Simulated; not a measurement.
# CaO (Fm-3m): V_Ca-H, q = −1

Aim: the structure, spin and electronic states of V_Ca-H in CaO (Fm-3m) with charge −1. The model is a cell of 54 host atoms with 1 Ca taken out and 1 H put in.

Program: an electronic-structure code. Level of theory: plane-wave PAW DFT, r2SCAN; relaxation and single points of a defect supercell at fixed charge in a uniform background. Results are calculated unless marked as measured.

## 1. The starting structure

The cell holds 54 atoms: 26 Ca, 27 O and 1 H. Its edges and angles: a = 10.173 Å, b = 10.173 Å, c = 10.173 Å, α = 60.0°, β = 60.0°, γ = 60.0°. It derives from CaO (space group Fm-3m). Nearest the centre at fractional (0.667, 0.667, 0.333): H54 at 1.40 Å, O28 at 2.40 Å, O44 at 2.40 Å, O32 at 2.40 Å, O34 at 2.40 Å, O46 at 2.40 Å, O50 at 2.40 Å, Ca21 at 3.39 Å. The cell carries charge −1.

Screening for the image-charge correction: ε∞ = 3.85, ε0 = 16.67, computed on the host (DFPT, PBEsol, on the r2SCAN cell), and a cell off the functional's own equilibrium shifts the ionic part.

The cell's shortest repeat is 10.2 Å.

## 2. Relaxing the atoms, r2SCAN

Each atom starts 0.05 Å or so off its site in a random direction: a symmetric start keeps its symmetry, and would miss off-centre moves and Jahn–Teller distortions. Forces are taken at one point at (¼, ¼, ¼). The cell holds 1 electron more than the neutral one, with a uniform background that keeps it neutral on the whole.

File qm1.relax/input.yaml:

```yaml
crystal:
  lattice:
    - [0.0, 7.19307716, 7.19307716]
    - [7.19307716, 0.0, 7.19307716]
    - [7.19307716, 7.19307716, 0.0]
  atoms:
    - { symbol: Ca, position: [0.0, 0.0, 0.0] }
    - { symbol: O, position: [0.16666667, 0.16666667, 0.16666667] }
    - { symbol: Ca, position: [0.0, 0.0, 0.33333333] }
    - { symbol: O, position: [0.16666667, 0.16666667, 0.5] }
    - { symbol: Ca, position: [0.0, 0.0, 0.66666667] }
    - { symbol: O, position: [0.16666667, 0.16666667, 0.83333333] }
    - { symbol: Ca, position: [0.0, 0.33333333, 0.0] }
    - { symbol: O, position: [0.16666667, 0.5, 0.16666667] }
    - { symbol: Ca, position: [0.0, 0.33333333, 0.33333333] }
    - { symbol: O, position: [0.16666667, 0.5, 0.5] }
    - { symbol: Ca, position: [0.0, 0.33333333, 0.66666667] }
    - { symbol: O, position: [0.16666667, 0.5, 0.83333333] }
    - { symbol: Ca, position: [0.0, 0.66666667, 0.0] }
    - { symbol: O, position: [0.16666667, 0.83333333, 0.16666667] }
    - { symbol: Ca, position: [0.0, 0.66666667, 0.33333333] }
    - { symbol: O, position: [0.16666667, 0.83333333, 0.5] }
    - { symbol: Ca, position: [0.0, 0.66666667, 0.66666667] }
    - { symbol: O, position: [0.16666667, 0.83333333, 0.83333333] }
    - { symbol: Ca, position: [0.33333333, 0.0, 0.0] }
    - { symbol: O, position: [0.5, 0.16666667, 0.16666667] }
    - { symbol: Ca, position: [0.33333333, 0.0, 0.33333333] }
    - { symbol: O, position: [0.5, 0.16666667, 0.5] }
    - { symbol: Ca, position: [0.33333333, 0.0, 0.66666667] }
    - { symbol: O, position: [0.5, 0.16666667, 0.83333333] }
    - { symbol: Ca, position: [0.33333333, 0.33333333, 0.0] }
    - { symbol: O, position: [0.5, 0.5, 0.16666667] }
    - { symbol: Ca, position: [0.33333333, 0.33333333, 0.33333333] }
    - { symbol: O, position: [0.5, 0.5, 0.5] }
    - { symbol: Ca, position: [0.33333333, 0.33333333, 0.66666667] }
    - { symbol: O, position: [0.5, 0.5, 0.83333333] }
    - { symbol: Ca, position: [0.33333333, 0.66666667, 0.0] }
    - { symbol: O, position: [0.5, 0.83333333, 0.16666667] }
    - { symbol: Ca, position: [0.33333333, 0.66666667, 0.33333333] }
    - { symbol: O, position: [0.5, 0.83333333, 0.5] }
    - { symbol: Ca, position: [0.33333333, 0.66666667, 0.66666667] }
    - { symbol: O, position: [0.5, 0.83333333, 0.83333333] }
    - { symbol: Ca, position: [0.66666667, 0.0, 0.0] }
    - { symbol: O, position: [0.83333333, 0.16666667, 0.16666667] }
    - { symbol: Ca, position: [0.66666667, 0.0, 0.33333333] }
    - { symbol: O, position: [0.83333333, 0.16666667, 0.5] }
    - { symbol: Ca, position: [0.66666667, 0.0, 0.66666667] }
    - { symbol: O, position: [0.83333333, 0.16666667, 0.83333333] }
    - { symbol: Ca, position: [0.66666667, 0.33333333, 0.0] }
    - { symbol: O, position: [0.83333333, 0.5, 0.16666667] }
    - { symbol: Ca, position: [0.66666667, 0.33333333, 0.33333333] }
    - { symbol: O, position: [0.83333333, 0.5, 0.5] }
    - { symbol: Ca, position: [0.66666667, 0.33333333, 0.66666667] }
    - { symbol: O, position: [0.83333333, 0.5, 0.83333333] }
    - { symbol: Ca, position: [0.66666667, 0.66666667, 0.0] }
    - { symbol: O, position: [0.83333333, 0.83333333, 0.16666667] }
    - { symbol: O, position: [0.83333333, 0.83333333, 0.5] }
    - { symbol: Ca, position: [0.66666667, 0.66666667, 0.66666667] }
    - { symbol: O, position: [0.83333333, 0.83333333, 0.83333333] }
    - { symbol: H, position: [0.569342, 0.569342, 0.430658] }
  host:
    repeats: [3, 3, 3]
    atoms:
      - { symbol: Ca, position: [0.0, 0.0, 0.0] }
      - { symbol: O, position: [0.5, 0.5, 0.5] }
total_charge: -1
basis:
  ecutwfc: 500
  xc_grid: 2
hamiltonian:
  xc: r2scan
  pseudopotentials: { kind: paw, paw: { folder: soft_1 } }
kpoints:
  mp_grid: { grid: [1, 1, 1], shift: [0.25, 0.25, 0.25] }
scf:
  occupations: { method: fixed }
  max_iter: 60
output:
  forces: true
  charged_corrections:
    epsilon: 3.85
    static_epsilon: 16.67
    defect_position: [0.666667, 0.666667, 0.333333]
relax:
  f_tol: 0.02
  max_steps: 80
  random_displacement: { amplitude: 0.05, seed: 3562 }
checkpoint:
  write: "../qm1.relax.run"
  compress: false
  write_wavefunctions: true
  write_every: 100000
```

Run with:

```
$ dft run input.yaml --threads 4 --pin off --max-ram 15073MiB --backend cpu --events-out ev --progress --plain --runs-dir out
```

Numbers of over 12 decimals in the logs are rounded to 6 here.

The log of the run:

```text
[... repeated set-up lines and file paths are left out, and long positions are rounded to six places ...]
Engine: dft, aarch64-unknown-linux-gnu
Pseudopotentials: kind: paw
Pseudopotential: Ca, paw, valence charge 10, recommended cutoff 500 eV (meta_gga), soft_1/Ca.paw
Pseudopotential: O, paw, valence charge 6, recommended cutoff 500 eV (meta_gga), soft_1/O.paw
Pseudopotential: H, paw, valence charge 1, recommended cutoff 500 eV (meta_gga), soft_1/H.paw
Functional definition: r2SCAN
  parameter k0 = 0.174
  parameter k1 = 0.065
  parameter a1 = 4.9479
  exchange = r2scan_x(k0 = k0, k1 = k1, a1 = a1)
  correlation = r2scan_c
Crystal: 54 atoms, lattice volume = 744.345 Å³
Basis set: ecut = 500 eV, 18883 PW (Γ), exchange–correlation on 150×150×150 points (8 copies of the dense FFT grid, shifted against one another)
Bands: 266, of which v1, the nominal top of the filled ones, is band 212 counted from 1 (211 counted from 0)
Symmetry: 1 space group operations
k-points: 1
Non-local potential: Ca, projectors of the file, l = 0: 3, l = 1: 2, l = 2: 2
Non-local potential: O, projectors of the file, l = 0: 2, l = 1: 2, l = 2: 1
Non-local potential: H, projectors of the file, l = 0: 2, l = 1: 1
PAW form: soft (Blöchl's): semilocal exchange-correlation on the pseudo side does not see the compensation charge
PAW frozen core: Ca, regenerated for the run's functional (the file was generated under x = pbe(κ = 0.804, μ = 0.219515), c = pbe(β = 0.066725))
PAW frozen core: O, regenerated for the run's functional (the file was generated under x = pbe(κ = 0.804, μ = 0.219515), c = pbe(β = 0.066725))
PAW one-centre angular grid: Ca, 302 points (default); XC on 160 Gauss nodes
PAW one-centre angular grid: O, 302 points (default); XC on 160 Gauss nodes
PAW one-centre angular grid: H, 302 points (default); XC on 160 Gauss nodes
Initial density: superposition of atomic densities (chi_scale 0.1, normalization cell, long waves kept (reshape's long-wave potential 0.26 eV rms))
Initial wavefunctions: pseudopotential atomic-orbital guess
Functional: x = r2scan, c = r2scan; τ floored in thin density (d = 2e-4 eV/Å³)
SCF iter   1: F=—  HF=-62825.081821 eV  |F-HF|=—  |Δ(HF+E_count)|=         —  Δρ=8.88e-2  dr2=5.70e1  dr2_τ=1.24e0  ethr=3.10e-3  ⟨swp⟩=5.0  Hψ=817  notcnv=0  defer=54
preconditioner: auto → Resta (q_TF=auto, 2.484 Å⁻¹)  ε∞=3.1  [insulator: Δε(μ)=2.515 eV  Ē_g=18.249 eV  n_scr=180 (ndim 8)  ℏωp=26.3 eV  f_vac=0.000  ε∞_Penn≈3.1]
SCF iter   2: F=—  HF=-62818.967181 eV  |F-HF|=—  |Δ(HF+E_count)|=    6.11e0  Δρ=3.75e-2  dr2=1.24e1  dr2_τ=1.77e0  ethr=3.10e-3  ⟨swp⟩=9.0  Hψ=531  notcnv=0  defer=51
SCF iter   3: F=—  HF=-62818.239065 eV  |F-HF|=—  |Δ(HF+E_count)|=   7.28e-1  Δρ=1.82e-2  dr2=2.84e0  dr2_τ=1.77e-1  ethr=2.92e-3  ⟨swp⟩=2.0  Hψ=372  notcnv=0  defer=51
SCF iter   4: F=—  HF=-62819.039848 eV  |F-HF|=—  |Δ(HF+E_count)|=   8.01e-1  Δρ=6.79e-3  dr2=3.13e-1  dr2_τ=2.95e-2  ethr=6.71e-4  ⟨swp⟩=4.0  Hψ=475  notcnv=0  defer=51
SCF iter   5: F=—  HF=-62819.062461 eV  |F-HF|=—  |Δ(HF+E_count)|=   2.26e-2  Δρ=3.50e-3  dr2=8.04e-2  dr2_τ=1.02e-2  ethr=7.38e-5  ⟨swp⟩=5.0  Hψ=476  notcnv=0  defer=52
SCF iter   6: F=—  HF=-62819.053542 eV  |F-HF|=—  |Δ(HF+E_count)|=   8.92e-3  Δρ=6.30e-4  dr2=2.09e-3  dr2_τ=2.80e-4  ethr=1.90e-5  ⟨swp⟩=2.0  Hψ=404  notcnv=0  defer=52
SCF iter   7: F=—  HF=-62819.056821 eV  |F-HF|=—  |Δ(HF+E_count)|=   3.28e-3  Δρ=3.94e-4  dr2=8.50e-4  dr2_τ=1.17e-4  ethr=4.94e-7  ⟨swp⟩=3.0  Hψ=457  notcnv=0  defer=52
SCF iter   8: F=—  HF=-62819.056758 eV  |F-HF|=—  |Δ(HF+E_count)|=   6.34e-5  Δρ=5.70e-5  dr2=2.42e-5  dr2_τ=2.15e-6  ethr=2.01e-7  ⟨swp⟩=3.0  Hψ=405  notcnv=0  defer=52
SCF iter   9: F=-62819.056768 eV  HF=-62819.056771 eV  |F-HF|=3.00e-6  |Δ(HF+E_count)|=   1.34e-5  Δρ=3.04e-5  dr2=6.29e-6  dr2_τ=6.20e-7  ethr=2.36e-9  ⟨swp⟩=5.0  Hψ=792  notcnv=0
SCF 1 converged in 9 iterations: F = -62819.056768 eV  dr2 = 6.29e-6
  greatest PAW one-centre occupation: 0.995 electrons in one spin orbital (limit 2), on the Ca atom at site 26 (counted from 0), in its partial waves of l = 0
relax step   1: F+E_penalty+E_count = -62819.05676817 eV  Δ(F+E_penalty+E_count) = +0.000e0 eV  max|allowed force component| = 3.080e0 eV/Å  Δτ_max = 0.0000 Å  (9 SCF iters, dr2 threshold 1.00e-5 eV, accepted)
[... the SCF cycles and remarks between the steps are left out from here to the last step ...]
relax step   2: F+E_penalty+E_count = -62820.52727184 eV  Δ(F+E_penalty+E_count) = -1.471e0 eV  max|allowed force component| = 1.992e0 eV/Å  Δτ_max = 0.1949 Å  (6 SCF iters, dr2 threshold 1.00e-4 eV, accepted)
relax step   3: F+E_penalty+E_count = -62820.78465698 eV  Δ(F+E_penalty+E_count) = -2.574e-1 eV  max|allowed force component| = 3.979e-1 eV/Å  Δτ_max = 0.2000 Å  (6 SCF iters, dr2 threshold 1.00e-4 eV, accepted)
relax step   4: F+E_penalty+E_count = -62820.82584968 eV  Δ(F+E_penalty+E_count) = -4.119e-2 eV  max|allowed force component| = 4.600e-1 eV/Å  Δτ_max = 0.1273 Å  (7 SCF iters, dr2 threshold 9.89e-6 eV, accepted)
relax step   5: F+E_penalty+E_count = -62820.83038556 eV  Δ(F+E_penalty+E_count) = -4.536e-3 eV  max|allowed force component| = 1.112e-2 eV/Å  Δτ_max = 0.0271 Å  (4 SCF iters, dr2 threshold 1.32e-5 eV, accepted)
iter 1 solved again at ethr=2.40e-9 eV; its pass at ethr=3.10e-3 eV (dr2=1.02e-5 eV) is discarded
SCF iter   1: F=—  HF=-62820.830382 eV  |F-HF|=—  |Δ(HF+E_count)|=         —  Δρ=4.35e-5  dr2=1.02e-5  dr2_τ=1.55e-6  ethr=2.40e-9  ⟨swp⟩=1.0  Hψ=643  notcnv=0  defer=51
SCF iter   2: F=—  HF=-62820.830386 eV  |F-HF|=—  |Δ(HF+E_count)|=   3.95e-6  Δρ=2.27e-5  dr2=3.29e-6  dr2_τ=3.19e-7  ethr=2.40e-9  ⟨swp⟩=2.0  Hψ=404  notcnv=0  defer=51
SCF iter   3: F=—  HF=-62820.830388 eV  |F-HF|=—  |Δ(HF+E_count)|=   1.67e-6  Δρ=1.23e-5  dr2=1.11e-6  dr2_τ=1.10e-7  ethr=7.76e-10  ⟨swp⟩=3.0  Hψ=405  notcnv=0  defer=51
SCF iter   4: F=-62820.830388 eV  HF=-62820.830388 eV  |F-HF|=8.42e-9  |Δ(HF+E_count)|=   3.48e-7  Δρ=2.00e-6  dr2=3.82e-8  dr2_τ=2.81e-9  ethr=2.36e-11  ⟨swp⟩=3.0  Hψ=967  notcnv=0
SCF 6 converged in 4 iterations: F = -62820.830388 eV  dr2 = 3.82e-8
relax step   6: F+E_penalty+E_count = -62820.83038843 eV  Δ(F+E_penalty+E_count) = -2.870e-6 eV  max|allowed force component| = 1.139e-2 eV/Å  Δτ_max = 0.0000 Å  (4 SCF iters, accepted)
NSCF: frozen V_eff on 1 k-points
the band table was solved once a step of the walk had ended and its energy, with any forces and stress, was formed, with the checks that follow a solve (1251 applications of the Hamiltonian). They found nothing against the state; [...]
iter 1 solved again at ethr=9.03e-12 eV; its pass at ethr=3.10e-3 eV (dr2=3.83e-8 eV) is discarded
SCF iter   1: F=—  HF=-62820.830388 eV  |F-HF|=—  |Δ(HF+E_count)|=         —  Δρ=1.99e-6  dr2=3.82e-8  dr2_τ=2.81e-9  ethr=9.03e-12  ⟨swp⟩=1.0  Hψ=738  notcnv=0
SCF iter   2: F=-62820.830388 eV  HF=-62820.830388 eV  |F-HF|=5.52e-9  |Δ(HF+E_count)|=   6.85e-9  Δρ=1.16e-6  dr2=1.63e-8  dr2_τ=4.39e-10  ethr=9.01e-12  ⟨swp⟩=3.0  Hψ=668  notcnv=0
SCF 7 converged in 2 iterations: F = -62820.830388 eV  dr2 = 1.63e-8
NSCF: frozen V_eff on 1 k-points
the band table was solved once a step of the walk had ended and its energy, with any forces and stress, was formed, with the checks that follow a solve (875 applications of the Hamiltonian). They found nothing against the state; [...]
SCF converged after 2 iterations
Free energy (F): -62820.830388 eV
Harris-Foulkes:  -62820.830388 eV  (|F-HF|=5.52e-9)
Internal energy: -62820.830388 eV  (E = F + TS)
E sigma→0 (E₀):  -62820.830388 eV
Fermi energy:    7.160415 eV
--- Per-component energies (eV) ---
  E_band       = -3083.619482
  E_kinetic    = 11293.359136
  E_local      = -24418.326649  (includes V_loc(G=0)·N_el)
  E_nonlocal   = 3729.314192
  E_hartree    = 8206.477400
  E_xc         = -5292.705198
  E_vxc        = -7538.654159  (∫ρ·V_xc dr)
  E_paw        = -27098.413303  (= ΣΔE_a)
  E_vpaw       = -3026.197216  (= ΣTr[D̂ρ^β])
  E_aug_tail   = 0.007175  (compensation charges beyond the density's cutoff)
  E_vtau       = 463.920374  (kinetic-family band-sum trace: ∫τ·v_τ [+ j·A + Jᵃ·Aᵃ] dr)
  E_ewald      = -29233.943426
  E_core_change = -6.599714  (= ΣΔE_core)
  E_smearing   = -0.000000  (= −TS)
  E_closure    = -0.000000  (closes the sum)
  E_deformation_potential = -18.777909  (in the stress; not in F)
  Σ components = -62820.830388   (vs F -62820.830388, Δ=0.00e0)
--- Forces (eV/Å), atoms counted from 1 ---
  atom   1  Ca     0.00035252    -0.00071412     0.00001045
  atom   2  O     -0.00086517    -0.00120628    -0.00112419
  [... 25 atoms left out ...]
  atom  28  O      0.00021625    -0.00224900    -0.01223265
  [... 3 atoms left out ...]
  atom  32  O     -0.00072446    -0.00357988     0.00342480
  atom  33  Ca    -0.00667891    -0.00825874    -0.00454555
  atom  34  O      0.00250563    -0.00093240     0.00417762
  atom  35  Ca     0.00606547     0.00503318    -0.00535174
  [... 8 atoms left out ...]
  atom  44  O     -0.00377353    -0.00077775     0.00528606
  atom  45  Ca    -0.00539280    -0.00668747    -0.00497615
  atom  46  O      0.00053203     0.00078666     0.00229807
  [... 3 atoms left out ...]
  atom  50  O      0.00052818    -0.00174811     0.00508883
  [... 3 atoms left out ...]
  atom  54  H      0.00006204     0.00151373     0.00615969
  max |Σ_I F_I| component: 4.62e-2 eV/Å
--- Charged-cell corrections in eV (Makov–Payne, q = -1.000 e, ε = 16.670) ---
  F (periodic)     = -62820.830388  (uncorrected; the corrections below are reported, never added to it)
  E_corr1          = +0.137647  (monopole, q²α_M/2εL)
  F Makov-Payne    = -62820.692741  (F + E_corr1; no measured alignment; for a localised charge, not one spread in a band: unchecked)
  no potential alignment in this run, which stands beside a crystal: run the host's input off dft write-host-input, and read the two finished runs by dft place-levels (neither reads a slab, a wire or a sheet, whose cell leaves a vacuum)
--- Band table (eV) ---
  k-point 0: bands = ["-32.1907", "-32.0474", "-32.0292", "-32.0227", [... 258 left out ...] "15.4814", "15.5030", "15.5101", "15.5464"]
--- Relaxed structure (6 steps of the walk, 6 accepted, 0 SCFs on fresh bases) ---
  F+E_penalty+E_count = -62820.83038843 eV   max|allowed force component| = 1.139e-2 eV/Å
  atoms:
    - { symbol: Ca, position: [0.000577, 0.000910, -0.001030] }
    - { symbol: O, position: [0.165848, 0.166162, 0.167175] }
    [... 25 atoms left out ...]
    - { symbol: O, position: [0.504287, 0.504550, 0.495366] }
    [... 3 atoms left out ...]
    - { symbol: O, position: [0.486170, 0.842394, 0.157467] }
    - { symbol: Ca, position: [0.329380, 0.674186, 0.325767] }
    - { symbol: O, position: [0.486245, 0.842508, 0.513484] }
    - { symbol: Ca, position: [0.329403, 0.674214, 0.670124] }
    [... 8 atoms left out ...]
    - { symbol: O, position: [0.842067, 0.486459, 0.157476] }
    - { symbol: Ca, position: [0.673898, 0.329681, 0.325727] }
    - { symbol: O, position: [0.842253, 0.486547, 0.513483] }
    [... 3 atoms left out ...]
    - { symbol: O, position: [0.844814, 0.845091, 0.154931] }
    [... 3 atoms left out ...]
    - { symbol: H, position: [0.571915, 0.572289, 0.427709] }
```

It took 96 s on 4 threads of Arm Neoverse V2, shared host; peak memory 1.9 GiB; 6.1 min of CPU time.

The steps of the relaxation:

| step | energy less that of the first step (eV) | largest force component (eV/Å) |
| --- | --- | --- |
| 1 | 0.0000 | 3.0804 |
| 2 | -1.4705 | 1.9922 |
| 3 | -1.7279 | 0.3979 |
| 4 | -1.7691 | 0.4600 |
| 5 | -1.7736 | 0.0111 |
| 6 | -1.7736 | 0.0114 |

The atoms that moved most (Å, from the sites as typed, ahead of the random displacement, the mean shift of all atoms taken out):

| atom | dx | dy | dz | length |
| --- | --- | --- | --- | --- |
| O50 | 0.001 | 0.001 | 0.171 | 0.171 |
| O46 | 0.001 | 0.164 | -0.028 | 0.166 |
| O34 | 0.164 | 0.001 | -0.029 | 0.166 |
| O44 | -0.163 | 0.000 | -0.030 | 0.166 |
| O32 | 0.000 | -0.163 | -0.030 | 0.166 |
| Ca15 | 0.000 | -0.071 | -0.077 | 0.105 |
| Ca39 | -0.071 | 0.000 | -0.077 | 0.105 |
| Ca13 | 0.070 | -0.001 | -0.076 | 0.104 |

The largest force component ends at 0.0114 eV/Å, within the tolerance of 0.02 eV/Å. The energy fell by 1.77 eV, counted from the randomly displaced start.

The atoms nearest to the centre after the run:

| atom | distance (Å) |
| --- | --- |
| H54 | 1.360 |
| O28 | 2.334 |
| O46 | 2.559 |
| O34 | 2.561 |
| O44 | 2.561 |
| O32 | 2.564 |
| O50 | 2.565 |
| Ca15 | 3.281 |
| Ca39 | 3.283 |
| Ca13 | 3.285 |
| Ca37 | 3.287 |
| Ca52 | 3.321 |
| Ca9 | 3.322 |
| Ca49 | 3.325 |
| Ca21 | 3.326 |

Neighbours of the added atoms: H54: O28 0.97, Ca35 2.68, Ca47 2.68 Å.

(Continued in part 2 of 2.)

[Logs are printed without paths, hosts, clocks, repeated set-up lines and the standing remarks that a program may print on its own settings, such as how far it seeks lower states.]

[Hosts, paths, dates, database ids (printed as entryN), source tags and the programs' standing remarks are cut or masked in the printed files.]

[A defect's name tells the site on which it was built; relaxed atoms can leave that site.]

[For some hosts the program warned that the k-mesh of the response run may be too coarse for force constants and the static dielectric constant; such warnings are not shown here.]
